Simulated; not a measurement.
# The substitutional impurity As_F in MgF2 (P4_2/mnm) at charge 0

Aim: the structure, spin and electronic states of As_F in MgF2 (P4_2/mnm) with charge 0. The model is a cell of 72 host atoms with 1 F taken out and 1 As put in.

Main program and level: unnamed code; plane-wave PAW DFT, PBEsol; relaxation and single points of a defect supercell.

## 1. The starting structure

The cell holds 72 atoms: 24 Mg, 47 F and 1 As. Its edges and angles: a = 9.279 Å, b = 9.279 Å, c = 9.191 Å, α = 90.0°, β = 90.0°, γ = 90.0°. It derives from MgF2 (space group P4_2/mnm). Nearest the centre at fractional (0.402, 0.598, 0.500): As28 at 0.00 Å, Mg25 at 1.99 Å, Mg62 at 2.00 Å, Mg68 at 2.00 Å, F48 at 2.58 Å, F35 at 2.82 Å, F9 at 2.82 Å, F29 at 2.82 Å.

Known beforehand: the electronic dielectric constant, (2.03, 2.03, 2.06), and the static one, (5.73, 5.73, 4.84), from a response run on this crystal (DFPT, PBEsol) at that run's own cell.

The cell's shortest repeat is 9.2 Å.

## 2. Relaxing the atoms, PBEsol

Each atom starts 0.05 Å or so off its site in a random direction: a symmetric start keeps its symmetry, and would miss off-centre moves and Jahn–Teller distortions. Forces are taken at one point at (¼, ¼, ¼).

q0.relax/input.yaml reads:

```yaml
crystal:
  lattice:
    - [9.27873723, 0.0, 0.0]
    - [0.0, 9.27873723, 0.0]
    - [0.0, 0.0, 9.19092355]
  atoms:
    - { symbol: Mg, position: [0.25, 0.25, 0.16666667] }
    - { symbol: Mg, position: [0.0, 0.0, 0.0] }
    - { symbol: F, position: [0.34826869, 0.34826869, 0.0] }
    - { symbol: F, position: [0.40173131, 0.09826869, 0.16666667] }
    - { symbol: F, position: [0.15173131, 0.15173131, 0.0] }
    - { symbol: F, position: [0.09826869, 0.40173131, 0.16666667] }
    - { symbol: Mg, position: [0.25, 0.25, 0.5] }
    - { symbol: Mg, position: [0.0, 0.0, 0.33333333] }
    - { symbol: F, position: [0.34826869, 0.34826869, 0.33333333] }
    - { symbol: F, position: [0.40173131, 0.09826869, 0.5] }
    - { symbol: F, position: [0.15173131, 0.15173131, 0.33333333] }
    - { symbol: F, position: [0.09826869, 0.40173131, 0.5] }
    - { symbol: Mg, position: [0.25, 0.25, 0.83333333] }
    - { symbol: Mg, position: [0.0, 0.0, 0.66666667] }
    - { symbol: F, position: [0.34826869, 0.34826869, 0.66666667] }
    - { symbol: F, position: [0.40173131, 0.09826869, 0.83333333] }
    - { symbol: F, position: [0.15173131, 0.15173131, 0.66666667] }
    - { symbol: F, position: [0.09826869, 0.40173131, 0.83333333] }
    - { symbol: Mg, position: [0.25, 0.75, 0.16666667] }
    - { symbol: Mg, position: [0.0, 0.5, 0.0] }
    - { symbol: F, position: [0.34826869, 0.84826869, 0.0] }
    - { symbol: F, position: [0.40173131, 0.59826869, 0.16666667] }
    - { symbol: F, position: [0.15173131, 0.65173131, 0.0] }
    - { symbol: F, position: [0.09826869, 0.90173131, 0.16666667] }
    - { symbol: Mg, position: [0.25, 0.75, 0.5] }
    - { symbol: Mg, position: [0.0, 0.5, 0.33333333] }
    - { symbol: F, position: [0.34826869, 0.84826869, 0.33333333] }
    - { symbol: As, position: [0.40173131, 0.59826869, 0.5] }
    - { symbol: F, position: [0.15173131, 0.65173131, 0.33333333] }
    - { symbol: F, position: [0.09826869, 0.90173131, 0.5] }
    - { symbol: Mg, position: [0.25, 0.75, 0.83333333] }
    - { symbol: Mg, position: [0.0, 0.5, 0.66666667] }
    - { symbol: F, position: [0.34826869, 0.84826869, 0.66666667] }
    - { symbol: F, position: [0.40173131, 0.59826869, 0.83333333] }
    - { symbol: F, position: [0.15173131, 0.65173131, 0.66666667] }
    - { symbol: F, position: [0.09826869, 0.90173131, 0.83333333] }
    - { symbol: Mg, position: [0.75, 0.25, 0.16666667] }
    - { symbol: Mg, position: [0.5, 0.0, 0.0] }
    - { symbol: F, position: [0.84826869, 0.34826869, 0.0] }
    - { symbol: F, position: [0.90173131, 0.09826869, 0.16666667] }
    - { symbol: F, position: [0.65173131, 0.15173131, 0.0] }
    - { symbol: F, position: [0.59826869, 0.40173131, 0.16666667] }
    - { symbol: Mg, position: [0.75, 0.25, 0.5] }
    - { symbol: Mg, position: [0.5, 0.0, 0.33333333] }
    - { symbol: F, position: [0.84826869, 0.34826869, 0.33333333] }
    - { symbol: F, position: [0.90173131, 0.09826869, 0.5] }
    - { symbol: F, position: [0.65173131, 0.15173131, 0.33333333] }
    - { symbol: F, position: [0.59826869, 0.40173131, 0.5] }
    - { symbol: Mg, position: [0.75, 0.25, 0.83333333] }
    - { symbol: Mg, position: [0.5, 0.0, 0.66666667] }
    - { symbol: F, position: [0.84826869, 0.34826869, 0.66666667] }
    - { symbol: F, position: [0.90173131, 0.09826869, 0.83333333] }
    - { symbol: F, position: [0.65173131, 0.15173131, 0.66666667] }
    - { symbol: F, position: [0.59826869, 0.40173131, 0.83333333] }
    - { symbol: Mg, position: [0.75, 0.75, 0.16666667] }
    - { symbol: Mg, position: [0.5, 0.5, 0.0] }
    - { symbol: F, position: [0.84826869, 0.84826869, 0.0] }
    - { symbol: F, position: [0.90173131, 0.59826869, 0.16666667] }
    - { symbol: F, position: [0.65173131, 0.65173131, 0.0] }
    - { symbol: F, position: [0.59826869, 0.90173131, 0.16666667] }
    - { symbol: Mg, position: [0.75, 0.75, 0.5] }
    - { symbol: Mg, position: [0.5, 0.5, 0.33333333] }
    - { symbol: F, position: [0.84826869, 0.84826869, 0.33333333] }
    - { symbol: F, position: [0.90173131, 0.59826869, 0.5] }
    - { symbol: F, position: [0.65173131, 0.65173131, 0.33333333] }
    - { symbol: F, position: [0.59826869, 0.90173131, 0.5] }
    - { symbol: Mg, position: [0.75, 0.75, 0.83333333] }
    - { symbol: Mg, position: [0.5, 0.5, 0.66666667] }
    - { symbol: F, position: [0.84826869, 0.84826869, 0.66666667] }
    - { symbol: F, position: [0.90173131, 0.59826869, 0.83333333] }
    - { symbol: F, position: [0.65173131, 0.65173131, 0.66666667] }
    - { symbol: F, position: [0.59826869, 0.90173131, 0.83333333] }
  host:
    repeats: [2, 2, 3]
    atoms:
      - { symbol: Mg, position: [0.5, 0.5, 0.5] }
      - { symbol: Mg, position: [0.0, 0.0, 0.0] }
      - { symbol: F, position: [0.69653738, 0.69653738, 0.0] }
      - { symbol: F, position: [0.80346262, 0.19653738, 0.5] }
      - { symbol: F, position: [0.30346262, 0.30346262, 0.0] }
      - { symbol: F, position: [0.19653738, 0.80346262, 0.5] }
basis:
  ecutwfc: 420
  xc_grid: 2
hamiltonian:
  xc: pbesol
  pseudopotentials: { kind: paw, paw: { folder: soft_1 }, xc_functional: pbe }
kpoints:
  mp_grid: { grid: [1, 1, 1], shift: [0.25, 0.25, 0.25] }
scf:
  occupations: { method: fixed }
  max_iter: 80
output:
  forces: true
  charged_corrections:
    epsilon: [2.03, 2.03, 2.06]
    static_epsilon: [5.73, 5.73, 4.84]
    defect_position: [0.401731, 0.598269, 0.5]
relax:
  f_tol: 0.02
  max_steps: 80
  random_displacement: { amplitude: 0.05, seed: 1496 }
checkpoint:
  write: "../q0.relax.run"
  compress: false
  write_wavefunctions: true
  write_every: 100000
```

Command:

```
$ dft run input.yaml --threads 4 --pin off --max-ram 15073MiB --backend cpu --events-out ev --progress --plain --runs-dir out
```

Numbers of over 12 decimals in the logs are rounded to 6 here.

The log of the run:

```text
[... repeated set-up lines and file paths are left out, and long positions are rounded to six places ...]
Engine: dft, aarch64-unknown-linux-gnu
Pseudopotentials: kind: paw
Pseudopotential: Mg, paw, valence charge 10, recommended cutoff 420 eV (normal), soft_1/Mg.paw
Pseudopotential: F, paw, valence charge 7, recommended cutoff 420 eV (normal), soft_1/F.paw
Pseudopotential: As, paw, valence charge 15, recommended cutoff 420 eV (normal), soft_1/As.paw
Functional definition: PBEsol
  exchange = pbesol_x
  correlation = pbesol_c
Crystal: 72 atoms, lattice volume = 791.292 Å³
Basis set: ecut = 420 eV, 15483 PW (Γ), exchange–correlation on 128×128×128 points (8 copies of the dense FFT grid, shifted against one another)
Bands: 364, of which v1, the nominal top of the filled ones, is band 292 counted from 1 (291 counted from 0)
Symmetry: 1 space group operations
k-points: 1
Non-local potential: Mg, projectors of the file, l = 0: 3, l = 1: 2, l = 2: 1
Non-local potential: F, projectors of the file, l = 0: 2, l = 1: 2, l = 2: 1
Non-local potential: As, projectors of the file, l = 0: 2, l = 1: 2, l = 2: 3, l = 3: 1
PAW form: soft (Blöchl's): semilocal exchange-correlation on the pseudo side does not see the compensation charge
PAW frozen core: Mg, regenerated for the run's functional, and the local potential with it (the file was generated under x = pbe(κ = 0.804, μ = 0.219515), c = pbe(β = 0.066725))
PAW frozen core: F, regenerated for the run's functional, and the local potential with it (the file was generated under x = pbe(κ = 0.804, μ = 0.219515), c = pbe(β = 0.066725))
PAW frozen core: As, regenerated for the run's functional, and the local potential with it (the file was generated under x = pbe(κ = 0.804, μ = 0.219515), c = pbe(β = 0.066725))
PAW one-centre angular grid: Mg, 110 points (default); XC on 64 Gauss nodes
PAW one-centre angular grid: F, 110 points (default); XC on 64 Gauss nodes
PAW one-centre angular grid: As, 590 points (default); XC on 64 Gauss nodes
Initial density: superposition of atomic densities (chi_scale 0.1, normalization cell, long waves 2 % of neutral atoms (reshape's long-wave potential 1.02 eV rms, cloud 1.98 Å wide))
Initial wavefunctions: pseudopotential atomic-orbital guess
Functional: x = pbesol(κ = 0.804, μ = 0.123457), c = pbesol(β = 0.046)
SCF iter   1: F=—  HF=-88481.730903 eV  |F-HF|=—  |Δ(HF+E_count)|=         —  Δρ=1.36e-1  dr2=1.78e2  ethr=3.10e-3  ⟨swp⟩=6.0  Hψ=1229  notcnv=0  defer=68
preconditioner: auto → Resta (q_TF=auto, 2.594 Å⁻¹)  ε∞=3.1  [insulator: Δε(μ)=0.229 eV  Ē_g=17.759 eV  n_scr=250 (ndim 8)  ℏωp=25.8 eV  f_vac=0.004  ε∞_Penn≈3.1]
SCF iter   2: F=—  HF=-88437.555729 eV  |F-HF|=—  |Δ(HF+E_count)|=    4.42e1  Δρ=6.15e-2  dr2=2.51e1  ethr=3.10e-3  ⟨swp⟩=4.0  Hψ=833  notcnv=0  defer=70
SCF iter   3: F=—  HF=-88431.728850 eV  |F-HF|=—  |Δ(HF+E_count)|=    5.83e0  Δρ=2.66e-2  dr2=6.40e0  ethr=3.10e-3  ⟨swp⟩=2.0  Hψ=591  notcnv=0  defer=67
SCF iter   4: F=—  HF=-88430.074056 eV  |F-HF|=—  |Δ(HF+E_count)|=    1.65e0  Δρ=7.20e-3  dr2=5.16e-1  ethr=1.10e-3  ⟨swp⟩=3.0  Hψ=540  notcnv=0  defer=68
SCF iter   5: F=—  HF=-88430.030850 eV  |F-HF|=—  |Δ(HF+E_count)|=   4.32e-2  Δρ=1.29e-2  dr2=1.39e0  ethr=8.84e-5  ⟨swp⟩=2.0  Hψ=598  notcnv=0  defer=70
SCF iter   6: F=—  HF=-88430.064032 eV  |F-HF|=—  |Δ(HF+E_count)|=   3.32e-2  Δρ=1.01e-2  dr2=8.53e-1  ethr=8.84e-5  ⟨swp⟩=3.0  Hψ=444  notcnv=0  defer=70
SCF iter   7: F=—  HF=-88430.035542 eV  |F-HF|=—  |Δ(HF+E_count)|=   2.85e-2  Δρ=3.34e-3  dr2=9.23e-2  ethr=8.84e-5  ⟨swp⟩=3.0  Hψ=444  notcnv=0  defer=70
SCF iter   8: F=—  HF=-88430.027297 eV  |F-HF|=—  |Δ(HF+E_count)|=   8.24e-3  Δρ=2.77e-3  dr2=6.55e-2  ethr=1.58e-5  ⟨swp⟩=2.0  Hψ=443  notcnv=0  defer=70
SCF iter   9: F=—  HF=-88430.020711 eV  |F-HF|=—  |Δ(HF+E_count)|=   6.59e-3  Δρ=2.50e-3  dr2=5.33e-2  ethr=1.12e-5  ⟨swp⟩=2.0  Hψ=394  notcnv=0  defer=70
SCF iter  10: F=—  HF=-88430.016238 eV  |F-HF|=—  |Δ(HF+E_count)|=   4.47e-3  Δρ=2.08e-3  dr2=3.71e-2  ethr=9.13e-6  ⟨swp⟩=2.0  Hψ=443  notcnv=0  defer=70
SCF iter  11: F=—  HF=-88430.012418 eV  |F-HF|=—  |Δ(HF+E_count)|=   3.82e-3  Δρ=9.55e-4  dr2=8.40e-3  ethr=6.36e-6  ⟨swp⟩=2.0  Hψ=443  notcnv=0  defer=70
SCF iter  12: F=—  HF=-88430.012712 eV  |F-HF|=—  |Δ(HF+E_count)|=   2.94e-4  Δρ=6.42e-4  dr2=3.63e-3  ethr=1.44e-6  ⟨swp⟩=2.0  Hψ=495  notcnv=0  defer=69
SCF iter  13: F=—  HF=-88430.012734 eV  |F-HF|=—  |Δ(HF+E_count)|=   2.16e-5  Δρ=9.60e-4  dr2=8.18e-3  ethr=6.21e-7  ⟨swp⟩=2.0  Hψ=441  notcnv=0  defer=69  recentre
SCF iter  14: F=—  HF=-88430.012555 eV  |F-HF|=—  |Δ(HF+E_count)|=   1.79e-4  Δρ=4.36e-4  dr2=1.68e-3  ethr=6.21e-7  ⟨swp⟩=2.0  Hψ=441  notcnv=0  defer=70
SCF iter  15: F=—  HF=-88430.012515 eV  |F-HF|=—  |Δ(HF+E_count)|=   3.93e-5  Δρ=1.30e-4  dr2=1.50e-4  ethr=2.88e-7  ⟨swp⟩=1.0  Hψ=297  notcnv=0  defer=70
SCF iter  16: F=—  HF=-88430.012511 eV  |F-HF|=—  |Δ(HF+E_count)|=   4.58e-6  Δρ=5.70e-5  dr2=2.73e-5  ethr=2.57e-8  ⟨swp⟩=2.0  Hψ=441  notcnv=0  defer=70
SCF iter  17: F=-88430.012506 eV  HF=-88430.012510 eV  |F-HF|=4.01e-6  |Δ(HF+E_count)|=   4.56e-7  Δρ=2.75e-5  dr2=6.49e-6  ethr=1.71e-9  ⟨swp⟩=3.0  Hψ=863  notcnv=0
SCF 1 converged in 17 iterations: F = -88430.012506 eV  dr2 = 6.49e-6
  greatest PAW one-centre occupation: 1.001 electrons in one spin orbital (limit 2), on the Mg atom at site 61 (counted from 0), in its partial waves of l = 1
relax step   1: F+E_penalty+E_count = -88430.01250641 eV  Δ(F+E_penalty+E_count) = +0.000e0 eV  max|allowed force component| = 7.831e0 eV/Å  Δτ_max = 0.0000 Å  (17 SCF iters, dr2 threshold 1.00e-5 eV, accepted)
[... the SCF cycles and remarks between the steps are left out from here to the last step ...]
relax step   2: F+E_penalty+E_count = -88433.62985840 eV  Δ(F+E_penalty+E_count) = -3.617e0 eV  max|allowed force component| = 2.444e0 eV/Å  Δτ_max = 0.1948 Å  (11 SCF iters, dr2 threshold 1.00e-4 eV, accepted)
relax step   3: F+E_penalty+E_count = -88435.06730990 eV  Δ(F+E_penalty+E_count) = -1.437e0 eV  max|allowed force component| = 1.046e0 eV/Å  Δτ_max = 0.2000 Å  (23 SCF iters, dr2 threshold 1.00e-4 eV, accepted)
relax step   4: F+E_penalty+E_count = -88435.35745777 eV  Δ(F+E_penalty+E_count) = -2.901e-1 eV  max|allowed force component| = 4.131e-1 eV/Å  Δτ_max = 0.2000 Å  (7 SCF iters, dr2 threshold 1.00e-4 eV, accepted)
relax step   5: F+E_penalty+E_count = -88435.41057657 eV  Δ(F+E_penalty+E_count) = -5.312e-2 eV  max|allowed force component| = 1.183e-1 eV/Å  Δτ_max = 0.0593 Å  (6 SCF iters, dr2 threshold 2.66e-5 eV, accepted)
relax step   6: F+E_penalty+E_count = -88435.41837271 eV  Δ(F+E_penalty+E_count) = -7.796e-3 eV  max|allowed force component| = 4.749e-2 eV/Å  Δτ_max = 0.0276 Å  (6 SCF iters, dr2 threshold 1.15e-6 eV, accepted)
relax step   7: F+E_penalty+E_count = -88435.42505531 eV  Δ(F+E_penalty+E_count) = -6.683e-3 eV  max|allowed force component| = 7.796e-2 eV/Å  Δτ_max = 0.0429 Å  (9 SCF iters, accepted)
relax step   8: F+E_penalty+E_count = -88435.43978212 eV  Δ(F+E_penalty+E_count) = -1.473e-2 eV  max|allowed force component| = 2.016e-1 eV/Å  Δτ_max = 0.1358 Å  (9 SCF iters, dr2 threshold 9.80e-7 eV, accepted)
relax step   9: F+E_penalty+E_count = -88435.45700059 eV  Δ(F+E_penalty+E_count) = -1.722e-2 eV  max|allowed force component| = 2.593e-1 eV/Å  Δτ_max = 0.1171 Å  (6 SCF iters, dr2 threshold 4.06e-5 eV, accepted)
relax step  10: F+E_penalty+E_count = -88435.47465360 eV  Δ(F+E_penalty+E_count) = -1.765e-2 eV  max|allowed force component| = 2.078e-1 eV/Å  Δτ_max = 0.0721 Å  (5 SCF iters, dr2 threshold 6.72e-5 eV, accepted)
relax step  11: F+E_penalty+E_count = -88435.48456195 eV  Δ(F+E_penalty+E_count) = -9.908e-3 eV  max|allowed force component| = 9.066e-2 eV/Å  Δτ_max = 0.0381 Å  (5 SCF iters, dr2 threshold 2.77e-5 eV, accepted)
relax step  12: F+E_penalty+E_count = -88435.48710360 eV  Δ(F+E_penalty+E_count) = -2.542e-3 eV  max|allowed force component| = 6.598e-2 eV/Å  Δτ_max = 0.0757 Å  (7 SCF iters, dr2 threshold 1.57e-6 eV, accepted)
relax step  13: F+E_penalty+E_count = -88435.48967278 eV  Δ(F+E_penalty+E_count) = -2.569e-3 eV  max|allowed force component| = 2.969e-2 eV/Å  Δτ_max = 0.0359 Å  (7 SCF iters, dr2 threshold 8.29e-7 eV, accepted)
SCF iter   1: F=—  HF=-88435.492700 eV  |F-HF|=—  |Δ(HF+E_count)|=         —  Δρ=1.28e-3  dr2=1.33e-2  ethr=8.44e-6  ⟨swp⟩=5.0  Hψ=701  notcnv=0  defer=70
SCF iter   2: F=—  HF=-88435.488978 eV  |F-HF|=—  |Δ(HF+E_count)|=   3.72e-3  Δρ=4.68e-4  dr2=1.06e-3  ethr=2.28e-6  ⟨swp⟩=2.0  Hψ=588  notcnv=0  defer=70
SCF iter   3: F=—  HF=-88435.488801 eV  |F-HF|=—  |Δ(HF+E_count)|=   1.77e-4  Δρ=1.32e-4  dr2=4.66e-5  ethr=1.82e-7  ⟨swp⟩=2.0  Hψ=496  notcnv=0  defer=70
SCF iter   4: F=—  HF=-88435.490552 eV  |F-HF|=—  |Δ(HF+E_count)|=   1.75e-3  Δρ=8.62e-5  dr2=3.11e-5  ethr=7.97e-9  ⟨swp⟩=3.0  Hψ=568  notcnv=0  defer=67
SCF iter   5: F=—  HF=-88435.490546 eV  |F-HF|=—  |Δ(HF+E_count)|=   6.58e-6  Δρ=1.64e-5  dr2=1.11e-6  ethr=5.33e-9  ⟨swp⟩=2.0  Hψ=493  notcnv=0  defer=67
SCF iter   6: F=—  HF=-88435.490545 eV  |F-HF|=—  |Δ(HF+E_count)|=   2.33e-7  Δρ=6.01e-6  dr2=1.95e-7  ethr=1.91e-10  ⟨swp⟩=2.0  Hψ=493  notcnv=0  defer=67
SCF iter   7: F=-88435.490545 eV  HF=-88435.490545 eV  |F-HF|=9.40e-9  |Δ(HF+E_count)|=   5.05e-8  Δρ=1.70e-6  dr2=1.88e-8  ethr=1.71e-11  ⟨swp⟩=4.0  Hψ=1127  notcnv=0
SCF 14 converged in 7 iterations: F = -88435.490545 eV  dr2 = 1.88e-8
relax step  14: F+E_penalty+E_count = -88435.49054529 eV  Δ(F+E_penalty+E_count) = -8.725e-4 eV  max|allowed force component| = 5.764e-3 eV/Å  Δτ_max = 0.0141 Å  (7 SCF iters, accepted)
NSCF: frozen V_eff on 1 k-points
the band table was solved once a step of the walk had ended and its energy, with any forces and stress, was formed, with the checks that follow a solve (1495 applications of the Hamiltonian). They found nothing against the state; [...]
SCF converged after 7 iterations
Free energy (F): -88435.490545 eV
Harris-Foulkes:  -88435.490545 eV  (|F-HF|=9.40e-9)
Internal energy: -88435.490545 eV  (E = F + TS)
E sigma→0 (E₀):  -88435.490545 eV
Fermi energy:    6.673019 eV
--- Per-component energies (eV) ---
  E_band       = -9975.641617
  E_kinetic    = 11159.843587
  E_local      = -67251.051830  (includes V_loc(G=0)·N_el)
  E_nonlocal   = 8409.631054
  E_hartree    = 23898.934037
  E_xc         = -4305.987813
  E_vxc        = -5545.487147  (∫ρ·V_xc dr)
  E_paw        = -18244.871480  (= ΣΔE_a)
  E_vpaw       = -4546.477852  (= ΣTr[D̂ρ^β])
  E_aug_tail   = 0.028767  (compensation charges beyond the density's cutoff)
  E_ewald      = -42106.390798
  E_core_change = 4.373931  (= ΣΔE_core)
  E_smearing   = -0.000000  (= −TS)
  E_closure    = -0.000000  (closes the sum)
  Σ components = -88435.490545   (vs F -88435.490545, Δ=0.00e0)
--- Forces (eV/Å), atoms counted from 1 ---
  atom   1  Mg     0.00039289    -0.00134071    -0.00338086
  atom   2  Mg     0.00011975     0.00126643    -0.00033138
  [... 12 atoms left out ...]
  atom  15  F     -0.00013382     0.00265203    -0.00198202
  [... 9 atoms left out ...]
  atom  25  Mg    -0.00278599     0.00173438     0.00083178
  [... 2 atoms left out ...]
  atom  28  As    -0.00264191    -0.00196372    -0.00101886
  atom  29  F     -0.00016402    -0.00230009     0.00319477
  [... 3 atoms left out ...]
  atom  33  F      0.00042441     0.00195348    -0.00063541
  [... 1 atom left out ...]
  atom  35  F     -0.00063518    -0.00223010    -0.00281062
  [... 12 atoms left out ...]
  atom  48  F     -0.00002342    -0.00021234     0.00041606
  [... 13 atoms left out ...]
  atom  62  Mg    -0.00300906    -0.00154748    -0.00116042
  [... 5 atoms left out ...]
  atom  68  Mg    -0.00271117    -0.00239736     0.00233052
  [... 2 atoms left out ...]
  atom  71  F     -0.00093112     0.00018627    -0.00240189
  [... 1 atom left out ...]
  max |Σ_I F_I| component: 2.19e-4 eV/Å
--- Band table (eV) ---
  k-point 0: bands = ["-68.2634", "-68.2430", "-68.2422", "-68.0948", [... 356 left out ...] "18.0004", "18.0336", "18.0943", "18.1369"]
--- Relaxed structure (14 steps of the walk, 14 accepted, 0 SCFs on fresh bases) ---
  F+E_penalty+E_count = -88435.49054529 eV   max|allowed force component| = 5.764e-3 eV/Å
  atoms:
    - { symbol: Mg, position: [0.252912, 0.250738, 0.165651] }
    - { symbol: Mg, position: [0.003232, -0.001560, -0.000439] }
    [... 12 atoms left out ...]
    - { symbol: F, position: [0.352605, 0.349863, 0.665960] }
    [... 9 atoms left out ...]
    - { symbol: Mg, position: [0.208230, 0.779914, 0.499371] }
    [... 2 atoms left out ...]
    - { symbol: As, position: [0.428019, 0.657090, 0.499956] }
    - { symbol: F, position: [0.140366, 0.658430, 0.331292] }
    [... 3 atoms left out ...]
    - { symbol: F, position: [0.314060, 0.886940, 0.677230] }
    [... 1 atom left out ...]
    - { symbol: F, position: [0.140465, 0.658370, 0.667576] }
    [... 12 atoms left out ...]
    - { symbol: F, position: [0.598071, 0.381832, 0.499579] }
    [... 13 atoms left out ...]
    - { symbol: Mg, position: [0.521567, 0.486772, 0.319932] }
    [... 5 atoms left out ...]
    - { symbol: Mg, position: [0.522023, 0.486655, 0.679415] }
    [... 2 atoms left out ...]
    - { symbol: F, position: [0.685084, 0.630730, 0.674920] }
    [... 1 atom left out ...]
```

Wall time 3.7 min (4 threads of Arm Neoverse V1, shared host); peak memory 1.9 GiB.

Relaxation path:

| step | energy less that of the first step (eV) | largest force component (eV/Å) |
| --- | --- | --- |
| 1 | 0.0000 | 7.8310 |
| 2 | -3.6174 | 2.4438 |
| 3 | -5.0548 | 1.0456 |
| 4 | -5.3450 | 0.4131 |
| 5 | -5.3981 | 0.1183 |
| 6 | -5.4059 | 0.0475 |
| 7 | -5.4125 | 0.0780 |
| 8 | -5.4273 | 0.2016 |
| 9 | -5.4445 | 0.2593 |
| 10 | -5.4621 | 0.2078 |
| 11 | -5.4721 | 0.0907 |
| 12 | -5.4746 | 0.0660 |
| 13 | -5.4772 | 0.0297 |
| 14 | -5.4780 | 0.0058 |

The atoms that moved most (Å, from the sites as typed, ahead of the random displacement, the mean shift of all atoms taken out):

| atom | dx | dy | dz | length |
| --- | --- | --- | --- | --- |
| As28 | 0.243 | 0.546 | 0.004 | 0.597 |
| F66 | -0.308 | -0.466 | -0.001 | 0.558 |
| F33 | -0.319 | 0.359 | 0.101 | 0.490 |
| F27 | -0.317 | 0.356 | -0.101 | 0.487 |
| Mg25 | -0.389 | 0.278 | -0.002 | 0.478 |
| F71 | 0.308 | -0.195 | 0.080 | 0.373 |
| F65 | 0.304 | -0.193 | -0.079 | 0.369 |
| F30 | -0.300 | 0.113 | 0.000 | 0.321 |

The largest force component ends at 0.0058 eV/Å, within the tolerance of 0.02 eV/Å. The energy fell by 5.48 eV, counted from the randomly displaced start.

Neighbours of As28 at the end:

| atom | distance (Å) |
| --- | --- |
| F66 | 2.208 |
| Mg25 | 2.336 |
| Mg68 | 2.446 |
| Mg62 | 2.447 |
| F33 | 2.885 |
| F27 | 2.886 |
| F71 | 2.887 |
| F65 | 2.887 |

Among the atoms that came to bonding distance: F66–As28 2.21 Å (from 3.35).

(Part 1 of 2 ends here.)

[Logs are printed without paths, hosts, clocks, repeated set-up lines and the standing remarks that a program may print on its own settings, such as how far it seeks lower states.]

[Hosts, paths, dates, database ids (printed as entryN), source tags and the programs' standing remarks are cut or masked in the printed files.]

[A defect's name tells the site on which it was built; relaxed atoms can leave that site.]

[For some hosts the program warned that the k-mesh of the response run may be too coarse for force constants and the static dielectric constant; such warnings are not shown here.]
